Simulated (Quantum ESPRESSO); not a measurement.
# CaF2 (Fluorite): pressure against volume, fitted and tested on a withheld row

System: CaF2 (Fluorite), 1 Ca and 2 F in the cell, space group Fm-3m. From the study “CaF2 (Fluorite): from Born charge to LO-TO splitting”.

Method: DFT LDA, scalar-relativistic, plane waves, PseudoDojo norm-conserving pseudopotentials (Quantum ESPRESSO 7.5). Settings shared by all rows: cutoff 92 Ry, 8×8×8 k-mesh, fixed occupations, SCF threshold 1.00e-12 Ry.

Each row is one run; the cell is scaled evenly and the fractional positions agree within 0.0002.

Results; the value marked ? is withheld (times on 4 MPI ranks of Arm Neoverse V1, shared host):

```
volume (Å³/atom)  pressure (GPa)  time
          11.797            7.24  12 s
          12.174            3.31  13 s
           12.55               ?  14 s
          12.927           -2.82  14 s
          13.303           -5.20  13 s
```

**Question.** What pressure should the row at volume = 12.55 Å³/atom hold? Fit a suitable law to the other rows.

**Law.** The bulk modulus is B = −dP/d ln V, and it changes with volume, so the pressure is fitted as a parabola in u = ln(V/12.55). In symbols, P = c0 + c1 u + c2 u², with pressure in GPa.

**Fit.** Least squares on 4 rows gives c0 = -0.0079971, c1 = -102.55 and c2 = 233.569.

```
volume (Å³/atom)          u  computed     fit  computed − fit
          11.797  -0.061875      7.24   7.232           0.008
          12.174  -0.030418      3.31   3.327          -0.017
          12.927   0.029597     -2.82  -2.839           0.019
          13.303   0.058269     -5.20  -5.190          -0.010
```

At V = 12.55, where u = 0, the slope gives B = −dP/d ln V = 103 GPa. The fit crosses zero pressure at u = -7.8e-5, V = 12.55 Å³/atom.

**Prediction.** At volume = 12.55 Å³/atom, u = 0, so the law predicts -0.008 GPa. The computed value is -0.01 GPa, within one unit of its last digit of the prediction. The row lies between fitted rows, so this is an interpolation.

[Host names and launcher messages were left out of these logs when they were recorded.]

[Logs are printed without paths, hosts, clocks, repeated set-up lines and the standing remarks that a program may print on its own settings, such as how far it seeks lower states.]

[Hosts, paths, dates, database ids (printed as entryN), source tags and the programs' standing remarks are cut or masked in the printed files.]
